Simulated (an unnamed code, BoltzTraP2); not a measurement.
## Band extrema and thermoelectric coefficients of NaHF2

How do electrons and holes move in NaHF2? Find the band edges, their curvature and the transport coefficients against doping.

Calculated with the unnamed code; DFT PBEsol+D3(BJ), scalar-relativistic, plane waves, PAW.

## 1. The starting structure

The structure is monoclinic, space group C2 (No. 5). The conventional cell has a = 5.068 Å, b = 5.723 Å, c = 3.244 Å, α = 90.00°, β = 99.16°, γ = 90.00°. Nearest to Na lie 6 F at 2.30 to 2.47 Å. H has 2 F at 1.15 Å nearest. F has 1 H at 1.15 Å and 3 Na at 2.30 to 2.47 Å nearest. Farther neighbours and most contacts between anions are not listed.

## 2. A first look on a coarse mesh

A cheap first run: it tells metal from semiconductor and sets the mesh and the occupations of what follows.

Input file input.yaml:

```yaml
crystal:
  lattice:
    - [2.53409, -2.861674, 0.0]
    - [2.53409, 2.861674, 0.0]
    - [-0.516493, 0.0, 3.202842]
  atoms:
    - { symbol: Na, position: [0.262752, 0.737248, 0.5] }
    - { symbol: H, position: [0.901683, 0.098317, 0.0] }
    - { symbol: F, position: [0.123141, 0.283474, 0.89062] }
    - { symbol: F, position: [0.716526, 0.876859, 0.10938] }
kpoints:
  mp_grid: { grid: [6, 6, 6] }
hamiltonian:
  xc: pbesol
  dispersion: d3bj
scf:
  occupations: { method: gaussian, width: 0.1 }
output:
  forces: true
  stress: true
  eigenvalues: true
```

The run is started by

```console
$ dft run input.yaml --threads 2 --pin off --max-ram 5120MiB --backend cpu --events-out ev --progress --plain --runs-dir out
```

Numbers of over 12 decimals in the logs are rounded to 6 here.

Output:

```text
Engine: dft, aarch64-unknown-linux-gnu
Pseudopotentials: kind: paw
Pseudopotential: Na, paw, valence charge 9, recommended cutoff 420 eV (normal), Na.paw
Pseudopotential: H, paw, valence charge 1, recommended cutoff 420 eV (normal), H.paw
Pseudopotential: F, paw, valence charge 7, recommended cutoff 420 eV (normal), F.paw
Functional definition: PBEsol
  exchange = pbesol_x
  correlation = pbesol_c
Crystal: 4 atoms, lattice volume = 46.452 Å³
Basis set: ecut = 420 eV, 905 PW (Γ), exchange–correlation on 54×54×48 points (8 copies of the dense FFT grid, shifted against one another)
Bands: 16, of which v1, the nominal top of the filled ones, is band 12 counted from 1 (11 counted from 0)
Symmetry: 2 space group operations
Space group: C2 (ITA 5), of the structure as read, at distance tolerance 3.6e-5 Å
k-points: 68 of 216 (time reversal used)
Non-local potential: Na, projectors of the file, l = 0: 3, l = 1: 2, l = 2: 1
Non-local potential: H, projectors of the file, l = 0: 2, l = 1: 1
Non-local potential: F, projectors of the file, l = 0: 2, l = 1: 2, l = 2: 1
PAW form: soft (Blöchl's): semilocal exchange-correlation on the pseudo side does not see the compensation charge
PAW frozen core: Na, regenerated for the run's functional, and the local potential with it (the file was generated under x = pbe(κ = 0.804, μ = 0.219515), c = pbe(β = 0.066725))
PAW frozen core: F, regenerated for the run's functional, and the local potential with it (the file was generated under x = pbe(κ = 0.804, μ = 0.219515), c = pbe(β = 0.066725))
PAW one-centre angular grid: Na, 110 points (default); XC on 64 Gauss nodes
PAW one-centre angular grid: H, 110 points (default); XC on 64 Gauss nodes
PAW one-centre angular grid: F, 110 points (default); XC on 64 Gauss nodes
Initial density: superposition of atomic densities (neutral atoms: chi_scale 0, normalization atom), corrected by the library's trained network
Initial wavefunctions: pseudopotential atomic-orbital guess
Functional: x = pbesol(κ = 0.804, μ = 0.123457), c = pbesol(β = 0.046)
SCF iter   1: F=—  HF=-3095.928161 eV  |F-HF|=—  |Δ(HF+E_count)|=         —  Δρ=9.85e-3  dr2=2.60e-2  ethr=1.77e-3  ⟨swp⟩=5.0  Hψ=5518  notcnv=0
preconditioner: auto → none  [insulator: Δε(μ)=6.273 eV  Ē_g=22.274 eV  σ=0.100 eV  W_gap=1.00  n_scr=12 (ndim 8)  ℏωp=25.6 eV  f_vac=0.205  D(μ)=0.00/eV (n_scr^D=0)  ε∞_Penn≈2.3]
SCF iter   2: F=—  HF=-3095.921917 eV  |F-HF|=—  |Δ(HF+E_count)|=   6.24e-3  Δρ=3.79e-3  dr2=3.50e-3  ethr=1.09e-4  ⟨swp⟩=2.0  Hψ=2519  notcnv=0
SCF iter   3: F=—  HF=-3095.920936 eV  |F-HF|=—  |Δ(HF+E_count)|=   9.81e-4  Δρ=6.11e-4  dr2=7.03e-5  ethr=1.46e-5  ⟨swp⟩=2.0  Hψ=1501  notcnv=0
SCF iter   4: F=—  HF=-3095.921103 eV  |F-HF|=—  |Δ(HF+E_count)|=   1.67e-4  Δρ=1.39e-4  dr2=3.47e-6  ethr=2.93e-7  ⟨swp⟩=3.0  Hψ=2107  notcnv=0
iter 5 did not close the SCF: its close was put off for the readings that it lacked (scf_convergence_deferred on its scf_iter line)
SCF iter   5: F=-3095.921114 eV  HF=-3095.921114 eV  |F-HF|=5.69e-8  |Δ(HF+E_count)|=   1.11e-5  Δρ=1.26e-5  dr2=2.73e-8  ethr=1.45e-8  ⟨swp⟩=2.5  Hψ=1922  notcnv=0
SCF iter   6: F=-3095.921114 eV  HF=-3095.921114 eV  |F-HF|=1.47e-9  |Δ(HF+E_count)|=   6.25e-8  Δρ=1.93e-6  dr2=7.99e-10  ethr=1.14e-10  ⟨swp⟩=2.6  Hψ=4004  notcnv=0
SCF 1 converged in 6 iterations: F = -3095.921114 eV  dr2 = 7.99e-10
  greatest PAW one-centre occupation: 0.999 electrons in one spin orbital (limit 2), on the Na atom at site 0 (counted from 0), in its partial waves of l = 0
SCF converged after 6 iterations
Free energy (F): -3095.921114 eV
Harris-Foulkes:  -3095.921114 eV  (|F-HF|=1.47e-9)
Internal energy: -3095.921114 eV  (E = F + TS)
E sigma→0 (E₀):  -3095.921114 eV
Fermi energy:    2.075415 eV
--- Per-component energies (eV) ---
  E_band       = -334.338438
  E_kinetic    = 546.758000
  E_local      = -2564.551953  (includes V_loc(G=0)·N_el)
  E_nonlocal   = 264.940788
  E_hartree    = 927.003054
  E_xc         = -204.679960
  E_vxc        = -264.153111  (∫ρ·V_xc dr)
  E_paw        = -641.362822  (= ΣΔE_a)
  E_vpaw       = -171.341010  (= ΣTr[D̂ρ^β])
  E_aug_tail   = 0.003174  (compensation charges beyond the density's cutoff)
  E_ewald      = -1423.885552
  E_disp       = -0.285423  (pairwise vdW)
  E_core_change = 0.139579  (= ΣΔE_core)
  E_smearing   = -0.000000  (= −TS)
  E_closure    = -0.000000  (closes the sum)
  Σ components = -3095.921114   (vs F -3095.921114, Δ=0.00e0)
--- Forces (eV/Å), atoms counted from 1 ---
  atom   1  Na    -0.00000000    -0.02988975     0.00000000
  atom   2  H      0.00000000    -0.03375143     0.00000000
  atom   3  F     -0.02394888     0.03181510     0.06818479
  atom   4  F      0.02394888     0.03181510    -0.06818479
  max |Σ_I F_I| component: 1.10e-5 eV/Å
--- Stress (GPa, compression-positive) ---
       -3.117690       0.000000       0.074112
        0.000000      -1.424306       0.000000
        0.074113       0.000000      -2.396214
  P = ⅓ Tr σ = -2.3127 GPa (-23.127 kbar)
--- Band table (eV; the first three rows and the last of 68) ---
  k-point 0: bands = [... 8 lower, -1.8440, -1.7954, -1.6372, -1.6082, 5.2819, 11.9028, 14.2081, 15.0998]
  k-point 1: bands = [... 8 lower, -2.0603, -1.8208, -1.6885, -1.5041, 5.9134, 12.0323, 13.7436, 14.8640]
  k-point 2: bands = [... 8 lower, -2.0423, -1.8504, -1.6677, -1.5465, 7.4524, 11.4770, 12.6769, 15.3666]
  k-point 67: bands = [... 8 lower, -2.7825, -1.8240, -1.6804, -1.2384, 10.6217, 12.7701, 12.8639, 13.0451]
```

Wall time 2.6 s (2 threads of Arm Neoverse V1, shared host); peak memory 0.33 GiB.

A gap read on the k-mesh alone can miss the band edges.

Numbers from this step:

| Property | Result |
| --- | --- |
| free energy | -3095.9211 eV |
| pressure | -2.313 GPa |
| energy per atom | -773.9803 eV |
| volume per atom | 11.61 Å³ |
| VBM k | -0.5, -0.5, 0 |
| CBM k | 0, 0, 0 |
| gap on the ground-state mesh | 6.413 eV |
| direct gap on the ground-state mesh | 6.890 eV |

Force by atom:

```csv
atom,x (eV/Å),y (eV/Å),z (eV/Å),size
Na1,0.0000,-0.0299,0.0000,0.0299
H2,0.0000,-0.0338,0.0000,0.0338
F3,-0.0239,0.0318,0.0682,0.0790
F4,0.0239,0.0318,-0.0682,0.0790
```

The cell starts stretched (-2.3 GPa), and the mesh shows a gap of 6.41 eV.

## 3. Relaxation

Gaps and masses hang on the geometry, which is therefore relaxed at this level first.

input.yaml, the sections that differ from step 2:

```yaml
kpoints:
  mp_grid: { grid: [6, 6, 8] }
scf:
  occupations: { method: gaussian, width: 0.02 }
relax:
  adjacent_minimum: "off"
  f_tol: 0.005
  max_steps: 80
  cell: { stress_tol: 0.05 }
# crystal, hamiltonian, output: as in step 2
```

Output:

```text
[...]
Crystal: 4 atoms, lattice volume = 46.452 Å³
Basis set: ecut = 420 eV, 905 PW (Γ), exchange–correlation on 54×54×48 points (8 copies of the dense FFT grid, shifted against one another)
Bands: 16, of which v1, the nominal top of the filled ones, is band 12 counted from 1 (11 counted from 0)
Symmetry: 2 space group operations
[...]
k-points: 89 of 288 (time reversal used)
[...]
SCF iter   1: F=—  HF=-3095.927797 eV  |F-HF|=—  |Δ(HF+E_count)|=         —  Δρ=9.82e-3  dr2=2.59e-2  ethr=1.77e-3  ⟨swp⟩=6.0  Hψ=6831  notcnv=0
[...]
SCF iter   6: F=-3095.921094 eV  HF=-3095.921094 eV  |F-HF|=1.36e-9  |Δ(HF+E_count)|=   6.93e-8  Δρ=1.91e-6  dr2=8.51e-10  ethr=1.41e-10  ⟨swp⟩=2.6  Hψ=5159  notcnv=0
SCF 1 converged in 6 iterations: F = -3095.921094 eV  dr2 = 8.51e-10
[...]
relax step   1: F+E_penalty+E_count = -3095.92109428 eV  Δ(F+E_penalty+E_count) = +0.000e0 eV  max|allowed force component| = 6.820e-2 eV/Å  Δτ_max = 0.0000 Å  P = -2.313 GPa  Ω = 46.452 Å³  (6 SCF iters, dr2 threshold 1.00e-7 eV, accepted)
Crystal: 4 atoms, lattice volume = 45.122 Å³
Basis set: ecut = 420 eV, 889 PW (Γ), exchange–correlation on 54×54×48 points (8 copies of the dense FFT grid, shifted against one another)
[...]
iter 1 solved again at ethr=1.45e-5 eV; its pass at ethr=3.10e-3 eV (dr2=3.49e-3 eV) is discarded
[...]
SCF iter   5: F=-3095.942059 eV  HF=-3095.942059 eV  |F-HF|=1.52e-7  |Δ(HF+E_count)|=   4.64e-7  Δρ=2.84e-5  dr2=1.95e-7  ethr=1.67e-9  ⟨swp⟩=3.8  Hψ=6771  notcnv=0
SCF 2 converged in 5 iterations: F = -3095.942059 eV  dr2 = 1.95e-7
relax step   2: F+E_penalty+E_count = -3095.94205920 eV  Δ(F+E_penalty+E_count) = -2.096e-2 eV  max|allowed force component| = 4.156e-2 eV/Å  Δτ_max = 0.0133 Å  P = -1.253 GPa  Ω = 45.122 Å³  energy of the carried Pulay correction = +4.923e-3 eV  (5 SCF iters, dr2 threshold 4.00e-7 eV, accepted)
Crystal: 4 atoms, lattice volume = 43.440 Å³
Basis set: ecut = 420 eV, 861 PW (Γ), exchange–correlation on 54×54×48 points (8 copies of the dense FFT grid, shifted against one another)
[...]
SCF iter   5: F=-3095.956606 eV  HF=-3095.956606 eV  |F-HF|=2.34e-7  |Δ(HF+E_count)|=   2.10e-7  Δρ=3.35e-5  dr2=2.23e-7  ethr=1.67e-9  ⟨swp⟩=4.0  Hψ=7113  notcnv=0
SCF 3 converged in 5 iterations: F = -3095.956606 eV  dr2 = 2.23e-7
relax step   3: F+E_penalty+E_count = -3095.95660629 eV  Δ(F+E_penalty+E_count) = -1.455e-2 eV  max|allowed force component| = 8.827e-3 eV/Å  Δτ_max = 0.0211 Å  P = +0.216 GPa  Ω = 43.440 Å³  energy of the carried Pulay correction = +1.136e-2 eV  (5 SCF iters, dr2 threshold 4.00e-7 eV, accepted)
[... from here on, the SCF cycles and remarks between the steps are left out ...]
relax step   4: F+E_penalty+E_count = -3095.95624831 eV  Δ(F+E_penalty+E_count) = +3.580e-4 eV  max|allowed force component| = 7.410e-3 eV/Å  Δτ_max = 0.0033 Å  P = +0.057 GPa  Ω = 43.598 Å³  energy of the carried Pulay correction = +1.074e-2 eV  (4 SCF iters, dr2 threshold 4.00e-7 eV, accepted)
relax step   5: F+E_penalty+E_count = -3095.95585505 eV  Δ(F+E_penalty+E_count) = +3.933e-4 eV  max|allowed force component| = 1.079e-2 eV/Å  Δτ_max = 0.0131 Å  P = +0.006 GPa  Ω = 43.696 Å³  energy of the carried Pulay correction = +1.036e-2 eV  (5 SCF iters, dr2 threshold 5.04e-8 eV, rejected (line search))
relax step   6: F+E_penalty+E_count = -3095.95612152 eV  Δ(F+E_penalty+E_count) = +1.268e-4 eV  max|allowed force component| = 3.066e-3 eV/Å  Δτ_max = 0.0060 Å  P = -0.005 GPa  Ω = 43.654 Å³  energy of the carried Pulay correction = +1.052e-2 eV  (7 SCF iters, accepted)
relax step   7: F+E_penalty+E_count = -3095.94894478 eV  Δ(F+E_penalty+E_count) = +7.177e-3 eV  max|allowed force component| = 2.028e-3 eV/Å  Δτ_max = 0.0000 Å  P = -0.341 GPa  Ω = 43.654 Å³  stress off target by 4.08e-1 GPa  SCF on the basis re-selected at this cell (its energy is not comparable with the rows above)  (6 SCF iters)
relax step   8: F+E_penalty+E_count = -3095.95089214 eV  Δ(F+E_penalty+E_count) = -1.947e-3 eV  max|allowed force component| = 6.426e-3 eV/Å  Δτ_max = 0.0026 Å  P = -0.010 GPa  Ω = 43.265 Å³  energy of the carried Pulay correction = +1.529e-3 eV  (5 SCF iters, dr2 threshold 4.00e-7 eV, accepted)
relax step   9: F+E_penalty+E_count = -3095.95088087 eV  Δ(F+E_penalty+E_count) = +1.127e-5 eV  max|allowed force component| = 9.607e-4 eV/Å  Δτ_max = 0.0003 Å  P = +0.003 GPa  Ω = 43.268 Å³  energy of the carried Pulay correction = +1.516e-3 eV  (4 SCF iters, dr2 threshold 2.58e-9 eV, accepted)
relax step  10: F+E_penalty+E_count = -3095.94942756 eV  Δ(F+E_penalty+E_count) = +1.453e-3 eV  max|allowed force component| = 1.196e-3 eV/Å  Δτ_max = 0.0000 Å  P = -0.038 GPa  Ω = 43.268 Å³  stress off target by 5.63e-2 GPa  SCF on the basis re-selected at this cell (its energy is not comparable with the rows above)  (5 SCF iters)
relax step  11: F+E_penalty+E_count = -3095.94964508 eV  Δ(F+E_penalty+E_count) = -2.175e-4 eV  max|allowed force component| = 4.711e-4 eV/Å  Δτ_max = 0.0003 Å  P = -0.001 GPa  Ω = 43.218 Å³  energy of the carried Pulay correction = +2.096e-4 eV  (5 SCF iters, dr2 threshold 7.92e-9 eV, accepted)
[...]
SCF iter   4: F=-3095.949428 eV  HF=-3095.949428 eV  |F-HF|=7.73e-12  |Δ(HF+E_count)|=  3.00e-10  Δρ=2.99e-7  dr2=1.67e-11  ethr=1.00e-12  ⟨swp⟩=3.0  Hψ=5748  notcnv=0
SCF 12 converged in 4 iterations: F = -3095.949428 eV  dr2 = 1.67e-11
relax step  12: F+E_penalty+E_count = -3095.94942766 eV  Δ(F+E_penalty+E_count) = +2.174e-4 eV  max|allowed force component| = 5.010e-4 eV/Å  Δτ_max = 0.0000 Å  P = -0.005 GPa  Ω = 43.218 Å³  stress off target by 8.14e-3 GPa  SCF on the basis re-selected at this cell (its energy is not comparable with the rows above)  (4 SCF iters)
[...]
SCF converged after 4 iterations
Free energy (F): -3095.949428 eV
[...]
Internal energy: -3095.949428 eV  (E = F + TS)
E sigma→0 (E₀):  -3095.949428 eV
Fermi energy:    2.683584 eV
[...]
--- Forces (eV/Å), atoms counted from 1 ---
  atom   1  Na     0.00000000    -0.00037697     0.00000000
  atom   2  H      0.00000000    -0.00014808    -0.00000000
  atom   3  F      0.00050102     0.00026276    -0.00012064
  atom   4  F     -0.00050102     0.00026276     0.00012064
  max |Σ_I F_I| component: 4.74e-7 eV/Å
--- Stress (GPa, compression-positive) ---
       -0.000342       0.000000      -0.003844
        0.000000      -0.007417      -0.000000
       -0.003844      -0.000000      -0.006250
  P = ⅓ Tr σ = -0.0047 GPa (-0.047 kbar)
--- Band table (eV; the first three rows and the last of 89) ---
  k-point 0: bands = [... 8 lower, -1.3997, -1.3499, -1.1761, -1.1080, 6.0222, 12.5348, 15.2195, 16.2168]
  k-point 1: bands = [... 8 lower, -1.6556, -1.3632, -1.2124, -1.0363, 6.4177, 12.6297, 15.0433, 15.8174]
  k-point 2: bands = [... 8 lower, -1.7042, -1.4061, -1.2104, -1.0411, 7.4404, 12.7654, 13.9386, 16.0508]
  k-point 88: bands = [... 8 lower, -2.4603, -1.4606, -1.1701, -0.7478, 11.2485, 13.6762, 13.7469, 14.1307]
--- Relaxed structure (9 steps of the walk, 8 accepted, 3 SCFs on fresh bases) ---
  F+E_penalty+E_count = -3095.94942766 eV   max|allowed force component| = 5.010e-4 eV/Å   (the final SCF, on the basis selected at the relaxed cell)
  cell:  # Å, volume = 43.2179 Å³
    - [2.478541, -2.823157, -0.025604]
    - [2.478541, 2.823157, -0.025604]
    - [-0.537532, 1.1136167813339709e-17, 3.093733]
  atoms:
    - { symbol: Na, position: [0.261327, 0.738673, 0.5] }
    - { symbol: H, position: [0.901852, 0.098148, 0.0] }
    - { symbol: F, position: [0.129538, 0.288614, 0.900688] }
    - { symbol: F, position: [0.711386, 0.870462, 0.099312] }
```

Run time: 43 s. Hardware: 2 threads; peak memory 0.37 GiB.

Step by step:

| step | energy less that of the first step (eV) | largest force component (eV/Å) | pressure (GPa) | volume (Å³) |
| --- | --- | --- | --- | --- |
| 1 | 0.0000 | 0.0682 | -2.31 | 46.45 |
| 2 | -0.0210 | 0.0416 | -1.25 | 45.12 |
| 3 | -0.0355 | 0.0088 | 0.22 | 43.44 |
| 4 | -0.0352 | 0.0074 | 0.06 | 43.60 |
| 5 | -0.0348 | 0.0108 | 0.01 | 43.70 |
| 6 | -0.0350 | 0.0031 | 0.00 | 43.65 |
| 7* | -0.0279 | 0.0020 | -0.34 | 43.65 |
| 8 | -0.0298 | 0.0064 | -0.01 | 43.26 |
| 9 | -0.0298 | 0.0010 | 0.00 | 43.27 |
| 10* | -0.0283 | 0.0012 | -0.04 | 43.27 |
| 11 | -0.0286 | 0.0005 | 0.00 | 43.22 |
| 12* | -0.0283 | 0.0005 | 0.00 | 43.22 |

Relaxation steps marked * repeat the geometry before them on a plane-wave basis chosen anew for their cell, so energy and pressure can jump there. Relaxation step 5 was tried and not accepted.

The run keeps the 2 symmetry operations that it works with, so distortions that break them were not tested.

```
     cell as run  before  after  change
           a (Å)   3.822  3.757  -1.7 %
           b (Å)   3.822  3.757  -1.7 %
           c (Å)   3.244  3.140  -3.2 %
           α (°)   96.06  96.87  +0.8 %
           β (°)   96.06  96.87  +0.8 %
           γ (°)   96.95  97.44  +0.5 %
volume (Å³/atom)   11.61  10.80  -7.0 %
```

The atoms that moved most (Å, as changes of fractional coordinates times the final cell):

| atom | dx | dy | dz | length |
| --- | --- | --- | --- | --- |
| F3 | 0.023 | -0.004 | 0.031 | 0.039 |
| F4 | -0.023 | -0.004 | -0.031 | 0.039 |
| Na1 | 0.000 | 0.008 | 0.000 | 0.008 |

This step gave:

```
free energy                         : -3095.9494 eV
pressure                            : -0.004669 GPa
energy per atom                     : -773.9874 eV
volume per atom                     : 10.80 Å³
gap on the ground-state mesh        : 6.677 eV
direct gap on the ground-state mesh : 7.130 eV
```

The relaxation ends with a largest force component of 5.0e-4 eV/Å and a pressure of 0.00 GPa.

## 4. Tighter thresholds

The runs that follow take small differences, which need a base closer to rest than an ordinary relaxation gives.

Input file input.yaml:

```yaml
crystal:
  lattice:
    - [2.4785411824, -2.8231569942, -0.0256043023]
    - [2.4785411824, 2.8231569942, -0.0256043023]
    - [-0.5375324893, 0.0, 3.0937329482]
  atoms:
    - { symbol: Na, position: [0.2613265296, 0.7386734704, 0.5] }
    - { symbol: H, position: [0.9018517978, 0.0981482022, 0.0] }
    - { symbol: F, position: [0.1295378496, 0.2886141769, 0.9006883906] }
    - { symbol: F, position: [0.7113858231, 0.8704621504, 0.0993116094] }
kpoints:
  mp_grid: { grid: [6, 6, 8] }
hamiltonian:
  xc: pbesol
  dispersion: d3bj
scf:
  occupations: { method: fixed }
output:
  forces: true
  stress: true
  eigenvalues: true
relax:
  adjacent_minimum: "off"
  f_tol: 0.001
  max_steps: 60
  cell: { stress_tol: 0.01 }
```

Output:

```text
[...]
Crystal: 4 atoms, lattice volume = 43.218 Å³
Basis set: ecut = 420 eV, 853 PW (Γ), exchange–correlation on 54×54×48 points (8 copies of the dense FFT grid, shifted against one another)
Bands: 16, of which v1, the nominal top of the filled ones, is band 12 counted from 1 (11 counted from 0)
Symmetry: 2 space group operations
[...]
k-points: 89 of 288 (time reversal used)
[...]
cell:  # Å, volume = 43.2179 Å³
    - [2.4785411824, -2.8231569942, -0.0256043023]
    - [2.4785411824, 2.8231569942, -0.0256043023]
    - [-0.5375324893, 0.0, 3.0937329482]
  atoms:
    - { symbol: Na, position: [0.261327, 0.738673, 0.500000] }
    - { symbol: H, position: [0.9018517978, 0.098148, -1.734723475976807e-18] }
    - { symbol: F, position: [0.1295378496, 0.2886141769, 0.9006883906] }
    - { symbol: F, position: [0.711386, 0.870462, 0.0993116094] }
[key lines of the parts left out:]
SCF converged after 5 iterations
Free energy (F): -3095.949428 eV
Fermi energy:    -0.654991 eV
P = ⅓ Tr σ = -0.0047 GPa (-0.047 kbar)
```

It took 7.6 s on 2 threads; peak memory 0.36 GiB.

Little changed from the start: no atom moved by 0.005 Å and no cell edge by 0.1 %.

Numbers from this step:

```yaml
pressure: -0.004653 GPa
```

[end of part 1 of 4]

[Launcher and loader lines and one remark on files are left out of these logs.]

[Logs are printed without paths, hosts, clocks, repeated set-up lines and the standing remarks that a program may print on its own settings, such as how far it seeks lower states.]

[Hosts, paths, dates, database ids (printed as entryN), source tags and the programs' standing remarks are cut or masked in the printed files.]
